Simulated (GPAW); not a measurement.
An input for GPAW 26.7.0 (CsHgF3 (Pm-3m)):

```python
import json
import numpy as np
from gpaw.mpi import world
from gpaw.response.g0w0 import G0W0

gw = G0W0('full.gpw',
    filename='gw',
    kpts=[0, 3],
    bands=(22, 26),
    ecut=78,
    nbands=149,
    integrate_gamma='WS',
    frequencies={'type': 'nonlinear', 'domega0': 0.1, 'omega2': 15.0},
    eta=0.1,
    nblocksmax=True)
gw.calculate()
res = {mode: {k: v for k, v in r.items() if k != 'sigma_eskwn'}
       for mode, r in gw.all_results.items()}

if world.rank == 0:
    with open('result.json', 'w') as f:
        json.dump(res, f, default=lambda x: x.tolist())
```

```sh
mpirun -n 4 gpaw python run.py
```

The stored states that it reads are on a 2×2×2 mesh. Symmetry: Pm-3m, No. 221, cubic system. The conventional cell has a = 4.570 Å, b = 4.570 Å, c = 4.570 Å, α = 90.00°, β = 90.00°, γ = 90.00°. Nearest to Cs lie 12 F at 3.23 Å. Nearest to Hg lie 6 F at 2.29 Å. Nearest to F lie 2 Hg at 2.29 Å and 4 Cs at 3.23 Å. Farther neighbours and most contacts between anions are not listed.

**Question.** Estimate wall time and host memory on 4 MPI ranks of Arm Neoverse V2, shared host.

It took 38 s; on shared hardware allow 19 s to 76 s. Peak host memory was 1.9 GiB.

The screening grows as filled bands × empty bands × pairs of k points, times the square of the screening basis for the matrix.

[Paths, hosts, dates, memory and timing lines, banners, echoed tables and standing remarks are left out of the program output.]

[Logs are printed without paths, hosts, clocks, repeated set-up lines and the standing remarks that a program may print on its own settings, such as how far it seeks lower states.]

[Runs of the session that timed out or met a known fault of the program may be left out.]

[Hosts, paths, dates, database ids (printed as entryN), source tags and the programs' standing remarks are cut or masked in the printed files.]
